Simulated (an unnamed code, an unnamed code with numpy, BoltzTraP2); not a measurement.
# Carriers in CuI, part 3 of 4

How do electrons and holes move in CuI? Find the band edges, their curvature and the transport coefficients against doping.

unnamed code; DFT LDA, scalar-relativistic, plane waves, PAW.

So far. Step 2 (A first look on a coarse mesh): The cell starts stretched (-3.6 GPa), and the mesh shows a gap of 1.47 eV. Step 6 (Bands over the whole zone): The path shows a direct gap of 1.56 eV (valence top at Γ, conduction bottom at Γ). The relaxed cell has a = 4.007, c = 7.015 Å (conventional setting).

### Step 9. Effective masses

The curvature is taken from levels at small steps around each extremum, in 13 directions and at two step lengths.

input.yaml

```yaml
crystal:
  lattice:
    - [4.0071397345, 0.0, 0.0]
    - [-2.0035698672, 3.4702848066, 0.0]
    - [0.0, 0.0, 7.0147263177]
  atoms:
    - { symbol: Cu, position: [0.6666666667, 0.3333333333, 0.594184771] }
    - { symbol: Cu, position: [0.3333333333, 0.6666666667, 0.405815229] }
    - { symbol: I, position: [0.3333333333, 0.6666666667, 0.7674405086] }
    - { symbol: I, position: [0.6666666667, 0.3333333333, 0.2325594914] }
kpoints:
  mp_grid: { grid: [9, 9, 4] }
hamiltonian:
  xc: lda
scf:
  occupations: { method: gaussian, width: 0.01 }
  n_extra_bands: 10
output:
  eigenvalues: true
  eigenstates:
    kpoints:
      - [0.0, 0.0, 0.0]
      - [0.005102049, -0.002551024, 0.0]
      - [0.0, 0.004418504, 0.0]
      - [0.0, 0.0, 0.008931427]
      - [0.003607693, 0.001320507, 0.0]
      - [0.003607693, -0.004928201, 0.0]
      - [0.003607693, -0.001803847, 0.006315473]
      - [0.003607693, -0.001803847, -0.006315473]
      [... 204 more points cut here ...]
checkpoint:
  read: start.run
  write: ck
  compress: false
  write_wavefunctions: false
  write_every: 100000
```

Run with:

```sh
$ dft run input.yaml --threads 2 --pin off --max-ram 5120MiB --backend cpu --events-out ev --progress --plain --runs-dir out
```

Numbers of over 12 decimals in the logs are rounded to 6 here.

Output:

```text
[...]
Crystal: 4 atoms, lattice volume = 97.546 Å³
Basis set: ecut = 420 eV, 1943 PW (Γ)
Bands: 46, of which v1, the nominal top of the filled ones, is band 36 counted from 1 (35 counted from 0)
Symmetry: 12 space group operations
[...]
k-points: 43 of 324
[...]
SCF iter   3: F=-27823.621756 eV  HF=-27823.621756 eV  |F-HF|=1.09e-11  |Δ(HF+E_count)|=  4.00e-11  Δρ=2.09e-7  dr2=1.51e-11  ethr=1.00e-12  ⟨swp⟩=1.0  Hψ=4128  notcnv=0
SCF 1 converged in 3 iterations: F = -27823.621756 eV  dr2 = 1.51e-11
[...]
SCF converged after 3 iterations
Free energy (F): -27823.621756 eV
[...]
Internal energy: -27823.621756 eV  (E = F + TS)
E sigma→0 (E₀):  -27823.621756 eV
Fermi energy:    10.255082 eV
[...]
--- Band table (eV; the first three rows and the last of 43) ---
  k-point 0: bands = [... 32 lower, 8.9781, 8.9955, 9.4736, 9.4736, 11.0365, 12.5094, 14.1893, 15.2127, ... 6 higher]
  k-point 1: bands = [... 32 lower, 9.0267, 9.0267, 9.4030, 9.4030, 11.8686, 12.5474, 13.9909, 15.0217, ... 6 higher]
  k-point 2: bands = [... 32 lower, 9.1069, 9.1069, 9.3007, 9.3007, 12.5201, 12.5981, 13.9844, 14.9023, ... 6 higher]
  k-point 42: bands = [... 32 lower, 7.6404, 8.2025, 8.2025, 8.4886, 12.5418, 12.5418, 13.4353, 15.0984, ... 6 higher]
```

Run time: 13 s. Hardware: 2 threads of Intel Xeon Platinum 8488C (Sapphire Rapids), shared host; peak memory 0.72 GiB.

Numbers from this step:

```yaml
gap: 1.563 eV
least_direct_gap_at_the_extrema: 1.563 eV
```

Principal masses from central differences at 0.008 and 0.03 1/Å; none where several bands meet, where no mass tensor could be fitted or where the gap at the point is too small for a parabola. Band extrema:

```
      band           point      k1      k2       k3  valleys in the zone  degeneracy  E - E_VBM (eV)  direct gap there (eV)  m1 (m_e)  m2 (m_e)  m3 (m_e)  DOS mass of one valley (m_e)  conductivity mass (m_e)  non-parabolicity (1/eV)
conduction               Γ       0       0        0                    1           1           1.563                  1.563     0.154      0.22      0.22                         0.195                    0.193                        -
conduction  (0,0.43,-0.34)       0  0.4271  -0.3371                    6           1           2.097                  2.542     0.269     0.295     0.588                          0.36                     0.34                        -
conduction               K  0.3333  0.3333        0                    2           1           2.544                  3.229     0.302     0.473     0.473                         0.408                    0.398                        -
   valence               Γ       0       0        0                    1           2               0                  1.563         -         -         -                             -                        -                        -
```

Cartesian directions of the cell. Directional masses, by row:

```csv
band,point,branch from the edge,offset from the edge (eV),m along 100 (m_e),m along 010 (m_e),m along 001 (m_e),m along 110 (m_e),m along 101 (m_e),m along 011 (m_e),m along 111 (m_e)
conduction,Γ,1,0,0.22,0.22,0.154,0.22,0.181,0.181,0.193
conduction,"(0,0.43,-0.34)",1,0,0.295,0.56,0.275,0.386,0.285,0.32,0.312
conduction,K,1,0,0.473,0.473,0.302,0.473,0.369,0.369,0.398
valence,Γ,1,0,3.03,3.04,2.45,3.04,2.75,3.97,2.31
valence,Γ,2,0,0.204,0.204,2.45,0.204,0.376,0.361,0.301
```

The refined gap is 1.563 eV, within a few meV of the value on the ground-state mesh. Spin–orbit coupling is left out, and with these heavy atoms it can move the edges and change the masses.

### Step 10. Boltzmann transport at constant relaxation time

Boltzmann transport with one relaxation time: doping only moves the chemical potential, and τ drops out of the Seebeck and Hall coefficients.

This step: DFT LDA, scalar-relativistic, plane waves, PAW (unnamed code with numpy post-processing).

This step gave:

```yaml
hole_density_of_states_mass_at_300_k: 3.03 m_e, all valleys
electron_density_of_states_mass_at_300_k: 0.204 m_e, all valleys; rough where light
gap_used: 1.563 eV
```

Rigid bands, constant relaxation time; rows that the mesh does not resolve are left out; y agrees with x. Transport, by row, the first 40 of 47 rows:

```
T (K)  doping (cm^-3, + holes)  mu - E_VBM (eV)  S x (uV/K)  S z (uV/K)  sigma/tau x (1/(Ω m s))  sigma/tau z (1/(Ω m s))  kappa_e/tau x (W/(m K s))  kappa_e/tau z (W/(m K s))  S² sigma/tau x (W/(m K² s))  S² sigma/tau z (W/(m K² s))  R_H, B along z (cm³/C)  Lorenz number (1e-8 V²/K²)  conductivity mass (m_e)  minority/majority carriers  mean S with tau ~ 1/DOS (uV/K)
  300                 -1.00e21            2.285         -38       -32.1                  5.62e19                  1.00e20                    4.06e14                    7.16e14                      8.11e10                      1.03e11                -0.00601                        2.39                    0.397                    5.50e-40                            -7.1
  300                 -3.00e20             2.11       -43.5       -43.1                  1.88e19                  3.73e19                    1.57e14                    3.01e14                      3.56e10                      6.92e10                 -0.0209                        2.74                    0.338                    1.60e-36                            44.4
  300                 -1.00e20            1.888         -31         -35                  8.11e18                  1.44e19                    5.81e13                    1.05e14                       7.79e9                      1.77e10                 -0.0631                        2.41                    0.276                    2.50e-32                           -11.3
  300                 -3.00e19            1.721       -63.4       -67.5                  2.98e18                  4.81e18                    2.02e13                    3.32e13                      1.20e10                      2.19e10                  -0.209                        2.28                    0.236                    5.50e-29                           -32.5
  300                 -3.00e18            1.581      -200.6      -203.9                  3.41e17                  5.18e17                    1.96e12                    3.07e12                      1.37e10                      2.15e10                    -2.1                        1.94                    0.211                    1.20e-25                          -156.6
  300                 -1.00e18            1.545      -288.3      -291.4                  1.15e17                  1.74e17                    6.42e11                    1.00e12                       9.57e9                      1.48e10                    -6.3                        1.88                    0.209                    1.50e-24                          -241.9
  300                 -1.00e17            1.482      -483.4      -486.3                  1.16e16                  1.75e16                    6.35e10                    9.90e10                       2.71e9                       4.13e9                     -63                        1.85                    0.208                    1.70e-22                          -435.8
  300                  1.00e17           0.1859       838.4       837.9                  1.72e15                  1.17e15                     9.69e9                     6.72e9                       1.21e9                       8.24e8                     213                        1.89                     1.83                    1.70e-22                           789.7
  300                  1.00e18           0.1263         640       639.5                  1.72e16                  1.17e16                    9.69e10                    6.73e10                       7.04e9                       4.80e9                    21.2                        1.89                     1.83                    1.70e-24                           591.3
  300                  3.00e18           0.0977       545.5         545                  5.16e16                  3.52e16                    2.91e11                    2.02e11                      1.54e10                      1.05e10                    7.08                        1.89                     1.83                    1.90e-25                           496.8
  300                  1.00e19           0.0661       442.1       441.7                  1.72e17                  1.17e17                    9.73e11                    6.75e11                      3.36e10                      2.29e10                    2.12                        1.89                     1.83                    1.70e-26                           393.6
  300                  3.00e19           0.0364       348.4       348.2                  5.17e17                  3.52e17                    2.94e12                    2.04e12                      6.27e10                      4.27e10                   0.698                        1.91                     1.83                    1.70e-27                           300.5
  300                  1.00e20          6.00e-4       248.2       248.5                  1.73e18                  1.18e18                    1.01e13                    6.93e12                      1.06e11                      7.26e10                   0.203                        1.95                     1.83                    1.30e-28                             202
  300                  3.00e20          -0.0406       163.8       164.7                  5.17e18                  3.52e18                    3.19e13                    2.18e13                      1.39e11                      9.56e10                  0.0623                        2.06                     1.83                    8.90e-30                           120.3
  300                  1.00e21          -0.1107        93.2        92.9                  1.67e19                  1.15e19                    1.15e14                    7.98e13                      1.45e11                      9.89e10                  0.0148                         2.3                     1.88                    1.80e-31                            50.2
  600                 -1.00e21            2.272       -71.5       -61.6                  5.50e19                  9.69e19                    7.76e14                    1.35e15                      2.81e11                      3.67e11                -0.00603                        2.34                    0.409                    3.30e-20                            -1.8
  600                 -3.00e20             2.08         -81       -78.1                  1.89e19                  3.65e19                    3.46e14                    6.24e14                      1.24e11                      2.22e11                 -0.0209                        2.95                    0.341                    4.50e-18                            32.5
  600                 -1.00e20            1.876       -67.6       -74.8                  7.90e18                  1.42e19                    1.20e14                    2.17e14                      3.61e10                      7.97e10                 -0.0636                        2.53                    0.281                    7.00e-16                           -22.5
  600                 -3.00e19            1.704      -118.6      -126.5                  2.83e18                  4.69e18                    3.57e13                    6.16e13                      3.99e10                      7.51e10                  -0.211                        2.14                    0.245                    6.60e-14                           -73.3
  600                 -1.00e19            1.605      -192.1      -199.6                  1.02e18                  1.62e18                    1.17e13                    1.98e13                      3.75e10                      6.47e10                  -0.633                        1.98                    0.231                    1.30e-12                          -143.3
  600                 -3.00e18            1.527      -287.2      -294.3                  3.14e17                  4.95e17                    3.48e12                    5.84e12                      2.59e10                      4.29e10                   -2.11                         1.9                    0.226                    2.00e-11                            -236
  600                 -1.00e18            1.465      -379.2      -386.2                  1.06e17                  1.66e17                    1.15e12                    1.93e12                      1.52e10                      2.47e10                   -6.33                        1.87                    0.224                    2.00e-10                          -327.2
  600                 -1.00e17            1.344      -576.4      -583.4                  1.06e16                  1.66e16                    1.15e11                    1.92e11                       3.52e9                       5.65e9                   -63.3                        1.86                    0.224                     2.10e-8                            -524
  600                  1.00e17           0.4292       937.8       942.5                  1.66e15                  1.15e15                    1.98e10                    1.46e10                       1.46e9                       1.02e9                     162                        2.02                     1.89                     2.10e-8                           874.8
  600                  1.00e18           0.3101       739.4       744.1                  1.66e16                  1.15e16                    1.98e11                    1.46e11                       9.09e9                       6.36e9                    16.2                        2.02                     1.89                    2.10e-10                           676.5
  600                  3.00e18           0.2532       644.8       649.5                  4.99e16                  3.45e16                    5.93e11                    4.38e11                      2.07e10                      1.45e10                    5.41                        2.02                     1.89                    2.30e-11                           581.9
  600                  1.00e19           0.1906       541.2       545.9                  1.66e17                  1.15e17                    1.98e12                    1.46e12                      4.87e10                      3.42e10                    1.62                        2.02                     1.89                    2.10e-12                           478.3
  600                  3.00e19            0.133         447       451.8                  4.98e17                  3.45e17                    5.94e12                    4.39e12                      9.96e10                      7.03e10                   0.537                        2.02                     1.89                    2.30e-13                           384.2
  600                  1.00e20           0.0678         345         350                  1.66e18                  1.15e18                    1.99e13                    1.47e13                      1.97e11                      1.41e11                   0.158                        2.03                     1.89                    1.90e-14                           282.4
  600                  3.00e20           0.0029       255.3       260.8                  4.94e18                  3.43e18                    6.02e13                    4.46e13                      3.22e11                      2.33e11                    0.05                        2.07                     1.91                    1.80e-15                             193
  600                  1.00e21          -0.0849       167.5       174.9                  1.61e19                  1.13e19                    2.02e14                    1.51e14                      4.51e11                      3.45e11                  0.0127                        2.13                     1.95                    1.00e-16                           106.7
  900                 -1.00e21            2.251       -98.8       -88.8                  5.32e19                  9.28e19                    1.11e15                    1.96e15                      5.19e11                      7.32e11                -0.00609                        2.33                    0.424                    2.00e-13                            10.6
  900                 -3.00e20            2.042      -117.6      -112.4                  1.87e19                  3.50e19                    5.24e14                    9.09e14                      2.58e11                      4.42e11                  -0.021                        3.01                    0.351                    1.00e-11                              17
  900                 -1.00e20            1.847      -117.1      -123.6                  7.58e18                  1.37e19                    2.01e14                    3.49e14                      1.04e11                      2.09e11                 -0.0644                        2.89                    0.293                    3.70e-10                           -37.4
  900                 -3.00e19            1.672      -171.7      -181.3                  2.64e18                  4.49e18                    5.68e13                    9.88e13                      7.79e10                      1.48e11                  -0.214                        2.41                    0.259                     1.20e-8                          -107.6
  900                 -1.00e19            1.556      -250.3      -260.1                  9.35e17                  1.55e18                    1.83e13                    3.18e13                      5.85e10                      1.05e11                  -0.643                        2.23                    0.247                     1.60e-7                          -187.8
  900                 -3.00e18             1.45        -348      -357.9                  2.87e17                  4.70e17                    5.43e12                    9.40e12                      3.48e10                      6.02e10                   -2.14                        2.16                    0.243                     2.10e-6                          -285.7
  900                 -1.00e18            1.361        -441      -450.8                  9.63e16                  1.57e17                    1.80e12                    3.12e12                      1.87e10                      3.19e10                   -6.42                        2.14                    0.242                     1.90e-5                          -378.6
  900                 -1.00e17            1.181      -637.7      -647.9                  9.68e15                  1.58e16                    1.93e11                    3.21e11                       3.94e9                       6.62e9                   -64.1                        2.24                    0.241                       0.002                            -576
  900                  1.00e17            0.698       972.5       945.4                  1.59e15                  1.15e15                    1.07e11                    1.49e11                       1.51e9                       1.03e9                     122                        9.29                     1.95                       0.002                            -102
```

Mean of the diagonal. Table of Seebeck coefficient by p-type doping:

```
p-type doping (cm^-3)  300 K (μV/K)  600 K (μV/K)  900 K (μV/K)
               1.0e17           838           939           964
               1.0e18           640           741           802
               3.0e18           545           646           708
               1.0e19           442           543           604
               3.0e19           348           449           510
               1.0e20           248           347           407
               3.0e20           164           257           315
               1.0e21          93.1           170           219
```

The density of states by energy, zero at the valence-band maximum; read off at these points:

```csv
energy (eV),density of states (states/eV/cell)
-1.50,9.48
-1.40,7.71
-1.30,6.54
-1.22,6.95
-1.20,6.53
-1.10,4.92
-1.00,4
-0.90,4.15
-0.80,4.04
-0.70,4.21
-0.60,4.63
-0.52,5.22
-0.50,5.03
-0.40,4.06
-0.30,3.51
-0.20,2.23
-0.10,1.15
0.00,0.116
0.10,0
0.20,0
0.30,0
0.40,0
0.50,0
0.60,0
0.70,0
0.80,0
0.90,0
1.00,0
1.10,0
1.20,0
1.30,0
1.40,0
1.50,0
1.60,0.009
1.70,0.0190
1.80,0.035
1.90,0.0500
2.00,0.056
2.10,0.143
2.20,0.407
2.30,0.605
2.40,0.855
2.50,0.979
2.60,1.25
2.70,1.81
2.80,2.29
2.90,2.98
3.00,4.06
```

Settings: bands on 18×18×8 points, 1512 star functions (5 a point), sums on 96×96×48; no shift of the gap.

The thermal density-of-states mass of electrons, 0.20 mₑ, agrees with 0.20 mₑ from the curvature and the valley count.

(Part 3 of 4 ends here.)

[Launcher and loader lines and one remark on files are left out of these logs.]

[Logs are printed without paths, hosts, clocks, repeated set-up lines and the standing remarks that a program may print on its own settings, such as how far it seeks lower states.]

[Hosts, paths, dates, database ids (printed as entryN), source tags and the programs' standing remarks are cut or masked in the printed files.]
